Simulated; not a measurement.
# Bilayer T-MnBr2: surface electronic structure, part 3 of 3

Wanted: the bands by layer, the work function or ionisation potential, and valence spectra of bilayer T-MnBr2.

DFT, r2SCAN, plane-wave PAW, default files, scalar-relativistic.

So far, gap on the k-mesh (eV): step 2 (the crystal that the slab is cut from) 2.60.

**4. Layer-resolved bands, DOS and potential (continued)**

A(k,E), middle over k along the path and E. Zero: valence-band maximum.

Ten even steps from '_' (0.0 eV⁻¹) to '@' (6.5 eV⁻¹), each cell a mean:
```
____............::....______..::....::::::..............____
________________......::..::..::..........::::::....________
................____..::::::..________________..________....
__________________......__....__..____......______..________
____________________..........____________........__________
______________......____..______......______________________
____________________............____________________________
____________________________________________________________
____________________________________________________________
____________________________________________________________
____________________________________________________________
________________....::::::::::......................________
::::................__________........______________........
____________....--++##@@@@@@##++==::..______________________
::::::----==++++++++++========++++++**++++==--::::::::::::::
::::========----------::::::------==--==++**##%%%%##++==::::
====----::::----::______________::::......________::--======
**++++++++==--::::::::......::::::::====--------------==++**
========--::::::::..............::::::------------------====
__________________________________________..............____
____________________________________________________________
____________________________________________________________
```
Columns: k along the path (Å⁻¹) from 0 to 2.58; rows upwards: E (eV) from -6.43 to 6.97.

Peaks of A(k,E) at the labelled points: for each region the eleven nearest the zero at most, each over 6 % of that point's highest, and the highest may be left out; weight and spread sum the levels within three half widths or 0.3 eV, so near peaks share levels. Peaks of the spectral function, the first 40 of 99 rows:

| point | weight on | E (eV) | A (1/eV) | weight near the peak | rms spread of levels (eV) |
| --- | --- | --- | --- | --- | --- |
| K | total | -3.71 | 10.56 | 8 | 0.2 |
| K | total | -3.59 | 18.58 | 8 | 0.115 |
| K | total | -3.43 | 21.51 | 8 | 0.115 |
| K | total | -3.03 | 15.96 | 4 | 0.055 |
| K | total | -2.93 | 15.81 | 4 | 0.055 |
| K | total | -2.37 | 15.65 | 6 | 0.086 |
| K | total | -2.19 | 23.44 | 10 | 0.151 |
| K | total | -1.99 | 25.38 | 8 | 0.111 |
| K | total | -0.53 | 16.73 | 4 | 0.052 |
| K | total | 3.27 | 14.94 | 6 | 0.08 |
| K | total | 3.43 | 26.18 | 6 | 0.08 |
| K | top | -3.97 | 4.371 | 2.057 | 0.137 |
| K | top | -3.59 | 7.062 | 2.834 | 0.107 |
| K | top | -3.39 | 8.63 | 2.687 | 0.096 |
| K | top | -3.03 | 4.591 | 1.14 | 0.055 |
| K | top | -2.93 | 4.636 | 1.14 | 0.055 |
| K | top | -2.37 | 7.037 | 2.194 | 0.087 |
| K | top | -2.19 | 7.275 | 3.98 | 0.161 |
| K | top | -1.99 | 11.09 | 3.035 | 0.113 |
| K | top | -0.53 | 6.317 | 1.516 | 0.052 |
| K | top | 3.27 | 6.88 | 2.811 | 0.079 |
| K | top | 3.43 | 12.37 | 2.811 | 0.079 |
| K | middle | -3.71 | 5.227 | 2.994 | 0.206 |
| K | middle | -3.53 | 5.779 | 2.177 | 0.114 |
| K | middle | -3.45 | 5.508 | 2.177 | 0.114 |
| K | middle | -3.03 | 6.468 | 1.648 | 0.055 |
| K | middle | -2.93 | 6.27 | 1.648 | 0.055 |
| K | middle | -2.19 | 8.231 | 1.856 | 0.097 |
| K | middle | -1.99 | 2.884 | 1.781 | 0.087 |
| K | middle | -0.53 | 3.743 | 0.904 | 0.052 |
| K | middle | 3.27 | 0.915 | 0.301 | 0.084 |
| K | middle | 3.43 | 1.175 | 0.301 | 0.084 |
| K | middle | 3.93 | 1.01 | 0.313 | 0.064 |
| Γ | total | -4.29 | 7.059 | 2 | 0.102 |
| Γ | total | -3.77 | 26.4 | 5 | 0.045 |
| Γ | total | -2.55 | 26.27 | 5 | 0.11 |
| Γ | total | -2.11 | 32.68 | 8 | 0.065 |
| Γ | total | -1.39 | 29.87 | 10 | 0.094 |
| Γ | total | -1.27 | 24.71 | 10 | 0.094 |
| Γ | total | -0.03 | 21.74 | 4 | 0.02 |

The DOS has structure finer than the step of the table below, so its rows give means over 1 eV, whole bins alone (the curve runs from -17.3 to 6.05 eV). Peaks (eV: height): total -14.8: 17.6, -3.8: 12.5, -2.4: 17.7, 3.5: 10.2; Br 4p -4.2: 6.98, -3.8: 7.58, -2.3: 9.63, -0.3: 4.45; Mn 3d -3.7: 5.04, -2.4: 8.10, 3.5: 9.70, 3.9: 7.83; Mn 4s -15.2: 0.615, -4.5: 0.611, 5.3: 1.75; Mn 4p* -2.4: 0.128, 2.9: 0.253, 3.9: 0.276, 5.3: 0.447.

* holds the states left over by the projection beside any projected weight of its own. DOS against E, zero at the valence-band maximum; means over each step; values in states/eV/cell:

| E (eV) | total | Br 4p | Mn 3d | Mn 4s | Mn 4p* | Br 4s |
| --- | --- | --- | --- | --- | --- | --- |
| -16 | 0.0427 | 1.8e-4 | 1.0e-5 | 0.01000 | 4.4e-6 | 0.0325 |
| -15 | 7.55 | 0.0380 | 0.0965 | 0.360 | 0.00304 | 7.04 |
| -14 | 0.406 | 0.00106 | 0.00859 | 0.00228 | 1.3e-4 | 0.393 |
| -13 | 0 | 0 | 0 | 0 | 0 | 0 |
| -12 | 0 | 0 | 0 | 0 | 0 | 0 |
| -11 | 0 | 0 | 0 | 0 | 0 | 0 |
| -10 | 0 | 0 | 0 | 0 | 0 | 0 |
| -9 | 0 | 0 | 0 | 0 | 0 | 0 |
| -8 | 0 | 0 | 0 | 0 | 0 | 0 |
| -7 | 0 | 0 | 0 | 0 | 0 | 0 |
| -6 | 0 | 0 | 0 | 0 | 0 | 0 |
| -5 | 1.42 | 0.978 | 0.191 | 0.215 | 0.00783 | 0.0272 |
| -4 | 8.63 | 5.82 | 2.24 | 0.383 | 0.0826 | 0.114 |
| -3 | 7.03 | 4.54 | 2.31 | 0.0527 | 0.0839 | 0.0362 |
| -2 | 11.9 | 7.54 | 4.19 | 0.0607 | 0.102 | 0.0318 |
| -1 | 2.20 | 1.57 | 0.602 | 0.00143 | 0.0180 | 0.0118 |
| 0 | 2.79 | 1.75 | 1.02 | 6.9e-4 | 0.0141 | 0.0131 |
| 1 | 0 | 0 | 0 | 0 | 0 | 0 |
| 2 | 0.0396 | 7.8e-4 | 0.0347 | 4.8e-4 | 0.00353 | 8.5e-5 |
| 3 | 4.49 | 0.109 | 4.16 | 0.0235 | 0.190 | 0.00483 |
| 4 | 5.59 | 0.534 | 4.77 | 0.0824 | 0.150 | 0.0542 |
| 5 | 1.78 | 0.381 | 0.00627 | 1.02 | 0.280 | 0.0939 |

Sums over each group's atoms; a table of it gives point samples, which can step over narrow peaks. DOS of the group against E, zero at the valence-band maximum; 7 of 10 lines; values in states/eV:

| E (eV) | other layers: Br 4p | layer 1: Br 4p | layer 3: Br 4p | layer 2: Mn 3d | other layers: Mn 3d | layer 2: Mn 4s | other layers: Mn 4s |
| --- | --- | --- | --- | --- | --- | --- | --- |
| -16 | 0 | 0 | 0 | 0 | 0 | 1.7e-6 | 1.7e-6 |
| -15 | 0.0235 | 0.0108 | 0.0127 | 0.0187 | 0.0187 | 0.267 | 0.267 |
| -14 | 0 | 0 | 0 | 0 | 0 | 0 | 0 |
| -13 | 0 | 0 | 0 | 0 | 0 | 0 | 0 |
| -12 | 0 | 0 | 0 | 0 | 0 | 0 | 0 |
| -11 | 0 | 0 | 0 | 0 | 0 | 0 | 0 |
| -10 | 0 | 0 | 0 | 0 | 0 | 0 | 0 |
| -9 | 0 | 0 | 0 | 0 | 0 | 0 | 0 |
| -8 | 0 | 0 | 0 | 0 | 0 | 0 | 0 |
| -7 | 0 | 0 | 0 | 0 | 0 | 0 | 0 |
| -6 | 0 | 0 | 0 | 0 | 0 | 0 | 0 |
| -5 | 0.362 | 0.167 | 0.195 | 0.0739 | 0.0739 | 0.0883 | 0.0883 |
| -4 | 3.01 | 1.50 | 1.51 | 0.756 | 0.756 | 0.233 | 0.233 |
| -3 | 1.88 | 0.989 | 0.887 | 0.721 | 0.721 | 0.0230 | 0.0230 |
| -2 | 3.95 | 1.97 | 1.98 | 2.04 | 2.04 | 0.0244 | 0.0244 |
| -1 | 0.0247 | 0.0140 | 0.0107 | 0.0145 | 0.0145 | 2.9e-5 | 2.9e-5 |
| 0 | 0.466 | 0.230 | 0.237 | 0.238 | 0.238 | 4.5e-5 | 4.5e-5 |
| 1 | 0 | 0 | 0 | 0 | 0 | 0 | 0 |
| 2 | 0 | 0 | 0 | 0 | 0 | 0 | 0 |
| 3 | 0.0516 | 0.0260 | 0.0257 | 2.17 | 2.17 | 0.0111 | 0.0111 |
| 4 | 0.547 | 0.272 | 0.275 | 3.61 | 3.61 | 0.0236 | 0.0236 |
| 5 | 0.177 | 0.0882 | 0.0885 | 0.00178 | 0.00178 | 0.487 | 0.487 |

Simulated valence spectra by photon energy, shown to 13 eV, since a deeper line would dwarf them at some energies; the 100 % can be that line's tail at the edge; this run's widths, added to any smearing of the DOS itself: Gaussian 0.3 eV, Lorentzian 0.05 eV. Table of intensity by binding energy, zero at the valence-band maximum; values in % of the maximum within 13 eV:

| binding energy (eV) | 21.2 eV | 40.8 eV | 1486.7 eV | 2984.3 eV | 9251.7 eV |
| --- | --- | --- | --- | --- | --- |
| -1 | 0.262 | 0.217 | 0.267 | 0.277 | 0.289 |
| 0 | 15.4 | 13.0 | 15.4 | 15.8 | 15.9 |
| 1 | 5.71 | 4.09 | 5.76 | 6.04 | 6.22 |
| 2 | 85.4 | 71.5 | 85.6 | 87.8 | 88.5 |
| 3 | 42.9 | 32.3 | 43.2 | 45.0 | 46.1 |
| 4 | 62.9 | 37.3 | 66.0 | 71.5 | 77.6 |
| 5 | 8.25 | 4.08 | 9.08 | 10.1 | 11.5 |
| 6 | 0.274 | 0.186 | 0.297 | 0.323 | 0.368 |
| 7 | 0.128 | 0.0926 | 0.146 | 0.162 | 0.198 |
| 8 | 0.0774 | 0.0577 | 0.0975 | 0.112 | 0.152 |
| 9 | 0.0524 | 0.0403 | 0.0782 | 0.0949 | 0.147 |
| 10 | 0.0380 | 0.0305 | 0.0746 | 0.0969 | 0.171 |
| 11 | 0.0290 | 0.0251 | 0.0867 | 0.121 | 0.237 |
| 12 | - | 0.0234 | 0.129 | 0.191 | 0.406 |

Maxima picked by a test of local sharpness, so broad peaks and shoulders can be missing; peaks within 0.45 eV of a curve's cut are left out. Valence peaks, by row:

| photon energy (eV) | binding energy (eV) | height (% of the maximum within 13 eV) | main shell | its share (%) |
| --- | --- | --- | --- | --- |
| 21.2 | 3.73 | 71.52 | Br 4p | 83.16 |
| 21.2 | 2.28 | 100 | Br 4p | 79.63 |
| 21.2 | 0.33 | 40.84 | Br 4p | 82.08 |
| 40.8 | 14.73 | 9.694 | Br 4s | 68.75 |
| 40.8 | 3.68 | 63.42 | Mn 3d | 81.72 |
| 40.8 | 2.28 | 100 | Mn 3d | 84.19 |
| 40.8 | 0.38 | 37.37 | Mn 3d | 82.48 |
| 1487 | 14.73 | 164.9 | Br 4s | 98.86 |
| 1487 | 3.73 | 73.11 | Br 4p | 82.35 |
| 1487 | 2.28 | 100 | Br 4p | 80.56 |
| 1487 | 0.33 | 41.03 | Br 4p | 82.77 |
| 2984 | 14.73 | 258.9 | Br 4s | 99.27 |
| 2984 | 3.78 | 75.83 | Br 4p | 90 |
| 2984 | 2.28 | 100 | Br 4p | 90.87 |
| 2984 | 0.33 | 41.74 | Br 4p | 91.79 |
| 9252 | 14.73 | 592.1 | Br 4s | 99.56 |
| 9252 | 3.78 | 79.71 | Br 4p | 89.55 |
| 9252 | 2.28 | 100 | Br 4p | 95.03 |
| 9252 | 0.33 | 42.28 | Br 4p | 94.79 |

The planar mean, electrostatic potential oscillates, so the rows of the table below give means over windows of 1 Å about each position, cut where the curve ends. Its maxima inside the range that stand out by 2 % of the span (Å: eV): 8.5: -2.47, 9.8: -2.52, 12.3: 6.03, 14.8: -2.52, 16.1: -2.47. Its minima: 7.7: -7.90, 9.2: -6.47, 10.7: -7.92, 13.9: -7.92, 15.5: -6.47, 17.0: -7.90.

From the valence-band maximum. Planar mean, electrostatic potential against z; means over each step:

z (Å), planar mean, electrostatic potential (eV) and a bar from the least value:
```
        0       6.47 ##############################
        1       6.47 ##############################
        2       6.47 ##############################
        3       6.47 ##############################
        4       6.47 ##############################
        5       6.45 ##############################
        6       6.13 #############################
        7      -0.16 ###############
        8      -5.66 ##
        9      -5.24 ###
       10      -4.47 #####
       11      -4.05 #####
       12       5.40 ############################
       13       3.07 ######################
       14      -6.41 
       15      -4.43 #####
       16      -4.24 #####
       17      -6.21 
       18       3.97 ########################
       19       6.37 ##############################
       20       6.46 ##############################
       21       6.47 ##############################
       22       6.47 ##############################
       23       6.47 ##############################
       24       6.47 ##############################
```

The intensity has structure finer than the step of the table below, so its rows give means over 1 eV, whole bins alone (the curve runs from -17.3 to 1.45 eV). Peaks (eV: height): Br K-beta valence -2.6: 100.0; Br K-beta valence, E along x -2.7: 99.3; Br K-beta valence, E along y -2.7: 99.3; Br K-beta valence, E along z -2.4: 103; Br L3-N1 -14.8: 99.8.

Shapes are the site's partial DOS without matrix elements, which overweights lines from ligand s bands. Table of intensity by emission energy less the core level's binding energy, zero at the valence-band maximum; means over each step; values in % of the unpolarised maximum:

| emission energy less the core level's binding energy (eV) | Br K-beta valence | Br K-beta valence, E along x | Br K-beta valence, E along y | Br K-beta valence, E along z | Br L3-N1 | Mn L-alpha |
| --- | --- | --- | --- | --- | --- | --- |
| -16 | 1.56 | 1.51 | 1.51 | 1.65 | 24.4 | 0.156 |
| -15 | 1.89 | 1.81 | 1.81 | 2.04 | 82.4 | 1.57 |
| -14 | 2.13 | 2.08 | 2.08 | 2.23 | 44.4 | 0.630 |
| -13 | 2.44 | 2.43 | 2.43 | 2.47 | 10.7 | 0.155 |
| -12 | 2.94 | 2.95 | 2.95 | 2.93 | 4.37 | 0.151 |
| -11 | 3.69 | 3.72 | 3.72 | 3.64 | 2.37 | 0.178 |
| -10 | 4.80 | 4.85 | 4.85 | 4.71 | 1.49 | 0.227 |
| -9 | 6.53 | 6.62 | 6.62 | 6.37 | 1.04 | 0.306 |
| -8 | 9.44 | 9.59 | 9.59 | 9.13 | 0.788 | 0.442 |
| -7 | 14.9 | 15.2 | 15.2 | 14.2 | 0.657 | 0.712 |
| -6 | 26.4 | 27.1 | 27.1 | 24.9 | 0.680 | 1.45 |
| -5 | 50.4 | 51.8 | 51.8 | 47.6 | 1.26 | 7.64 |
| -4 | 80.5 | 82.2 | 82.2 | 77.3 | 2.00 | 41.9 |
| -3 | 96.8 | 97.2 | 97.2 | 96.1 | 1.36 | 56.8 |
| -2 | 93.8 | 91.5 | 91.5 | 98.4 | 0.912 | 72.9 |
| -1 | 67.8 | 65.3 | 65.3 | 72.7 | 0.611 | 20.8 |
| 0 | 42.4 | 41.2 | 41.2 | 44.7 | 0.461 | 19.6 |

Sums over each group's atoms; left-over states aren't shared out by site. Site centres, by row:

| group | element | shell | occupied states | centre of occupied part (eV) | centre up to the window's top (eV) |
| --- | --- | --- | --- | --- | --- |
| layer 1 | Br | 4s | 1.925 | -14.45 | -14 |
| layer 1 | Br | 4p | 5.56 | -2.645 | -2.304 |
| layer 2 | Mn | 4s | 0.5429 | -7.843 | -0.5028 |
| layer 2 | Mn | 3d | 5.326 | -2.586 | 0.2121 |
| layer 3 | Br | 4s | 1.926 | -14.46 | -14.01 |
| layer 3 | Br | 4p | 5.559 | -2.677 | -2.337 |
| other layers | Br | 4s | 3.851 | -14.46 | -14.01 |
| other layers | Br | 4p | 11.12 | -2.661 | -2.32 |
| other layers | Mn | 4s | 0.5429 | -7.843 | -0.5028 |
| other layers | Mn | 3d | 5.326 | -2.586 | 0.2121 |

Shapes are the site's partial DOS without matrix elements, which overweights lines from ligand s bands. Emission peaks, by row:

| line | energy (eV) | height (%) |
| --- | --- | --- |
| Br K-beta valence | -2.53 | 100 |
| Br K-beta valence, E along x | -2.63 | 99.27 |
| Br K-beta valence, E along y | -2.63 | 99.27 |
| Br K-beta valence, E along z | -2.33 | 102.5 |
| Br L3-N1 | -14.78 | 100 |
| Mn L-alpha | -3.63 | 63.01 |
| Mn L-alpha | -2.28 | 100 |
| Mn L-alpha | -0.38 | 36.2 |

The spectra weight each projected shell by its atomic cross section (Dirac–Hartree–Slater) and angular factor, for unpolarised light with the analyser at 54.7° from the beam. Broadening, on top of any smearing of the DOS itself: a Gaussian of 0.3 eV and a Lorentzian of 0.05 eV plus 0 times the binding energy (full widths), Fermi edge at 300 K. Each atom is damped by exp[−depth/(λ cos θ)], θ = 0° from the normal, λ from the universal curve. Curves are cut 10 eV under the photon energy, above any shell that the free atom's threshold puts out of reach, or at the lower edge of the window: 11.2 eV at 21.2 eV, 17.3 eV at 40.8 eV, 17.3 eV at 1486.7 eV, 17.3 eV at 2984.3 eV and 17.3 eV at 9251.7 eV. A star in tables and legends marks shells that hold the states left over by the projection (0.7 % of the filled ones), a stand-in for orbitals that the files don't project on. Dipole terms alone, which is rough above 3 keV; no background, satellites or final-state effects.

How the area divides among the shells (%):

| shell | 21.2 eV | 40.8 eV | 1486.7 eV | 2984.3 eV | 9251.7 eV |
| --- | --- | --- | --- | --- | --- |
| Br 4s | 0.0 | 2.2 | 29.9 | 39.3 | 59.3 |
| Br 4p | 85.2 | 20.9 | 59.8 | 56.3 | 38.7 |
| Mn 3d | 14.7 | 76.6 | 9.3 | 3.2 | 0.5 |

Cross sections used, in Mb an electron:

| shell | 21.2 eV | 40.8 eV | 1486.7 eV | 2984.3 eV | 9251.7 eV |
| --- | --- | --- | --- | --- | --- |
| Br 4s | - | 0.062 | 0.0013 | 3.3e-4 | 2.9e-5 |
| Br 4p | 3.2 | 0.20 | 8.7e-4 | 1.6e-4 | 6.5e-6 |
| Mn 3d | 1.2 | 1.7 | 2.8e-4 | 1.9e-5 | 1.6e-7 |

Regions along c: top from 14.7 to 21.0 Å, middle from 10.0 to 14.6 Å.

States with weight above 0.08 nearest the zero at K of the zone, within the window kept, -5.1 to 7.1 eV (levels that the program groups as degenerate share a row):

| E (eV) | weight, total | weight, top | weight, middle | spin |
| --- | --- | --- | --- | --- |
| -2.37 | 2.00 | 0.94 | 0.07 | up |
| -2.25 | 1.00 | 0.42 | 0.15 | down |
| -2.18 | 1.00 | 0.40 | 0.20 | down |
| -2.18 | 2.00 | 0.43 | 1.05 | down |
| -2.00 | 1.00 | 0.46 | 0.09 | up |
| -1.98 | 2.00 | 0.88 | 0.22 | up |
| -1.97 | 1.00 | 0.46 | 0.08 | up |
| -0.60 | 1.00 | 0.39 | 0.22 | up |
| -0.52 | 2.00 | 0.75 | 0.44 | up |
| -0.45 | 1.00 | 0.38 | 0.24 | up |

States with weight above 0.08 nearest the zero at Γ of the zone, within the window kept, -5.1 to 7.1 eV (levels that the program groups as degenerate share a row):

| E (eV) | weight, total | weight, top | weight, middle | spin |
| --- | --- | --- | --- | --- |
| -2.06 | 1.00 | 0.46 | 0.07 | up |
| -2.05 | 1.00 | 0.33 | 0.31 | down |
| -1.52 | 1.00 | 0.27 | 0.43 | up |
| -1.41 | 2.00 | 0.53 | 0.91 | up |
| -1.40 | 1.00 | 0.28 | 0.40 | down |
| -1.36 | 2.00 | 0.55 | 0.86 | up |
| -1.27 | 2.00 | 0.57 | 0.82 | down |
| -1.22 | 2.00 | 0.53 | 0.90 | down |
| -0.04 | 2.00 | 0.71 | 0.56 | up |
| 0.00 | 2.00 | 0.69 | 0.61 | up |

The largest force component on a free atom is 0.023 eV/Å, so the atoms are at rest for these settings too.

**5. Summary of results**

- ionisation potential: 6.47 eV
- electron affinity (Kohn–Sham): 3.92 eV

What this shows: The valence top of bilayer T-MnBr2 lies 6.47 eV below the vacuum and the lowest empty level 3.92 eV. At 21.2 eV the valence spectrum has its highest listed peaks within 10.8 eV at 0.3 eV (Br 4p), 2.3 eV (Br 4p) and 3.7 eV (Br 4p). At 1486.7 eV the valence spectrum has its highest listed peaks within 13 eV at 0.3 eV (Br 4p), 2.3 eV (Br 4p) and 3.7 eV (Br 4p), and the deeper Br 4s line at 14.7 eV is higher still. The shell named is the one with most of the intensity, cross sections included, not always the one with most states there. In the main run, from 1486.7 eV towards hard X-rays the Br 4s share grows by 29 points, as its cross section falls more slowly with photon energy than those of the shells it gains on. The state is magnetic, reached from one typed start. The structure comes from a computed Materials Project entry, not from a measurement. The metal moments are parallel here, while many such compounds order antiferromagnetically, which changes gaps and band edges. The affinity uses the Kohn–Sham gap, which is too small, so the true affinity is lower and the true ionisation potential usually higher.

What the underlying runs cost (MnBr2, cutoff 500 eV), all on 4 threads of Intel Xeon Platinum 8488C (Sapphire Rapids), shared host:

| run | level | atoms | k-mesh | dense mesh | wall time |
| --- | --- | --- | --- | --- | --- |
| SCF, fields at the nuclei and DOS | r2SCAN, spin-polarised | 3 | 8×8×8 | 12×12×12 | 21 s |
| cell relaxation | r2SCAN+D3(BJ), spin-polarised | 6 | 6×6×1 | – | 37 s |
| SCF, states at listed k-points, fields at the nuclei and DOS | r2SCAN, spin-polarised | 6 | 12×12×1 | – | 36 s |

[Logs are printed without paths, hosts, clocks, repeated set-up lines and the standing remarks that a program may print on its own settings, such as how far it seeks lower states.]

[Hosts, paths, dates, database ids (printed as entryN), source tags and the programs' standing remarks are cut or masked in the printed files.]

[Maps of the electrostatic potential energy from the program leave out the sawtooth potential of an applied field or a dipole correction, so their vacuum need not be flat; work functions include it.]
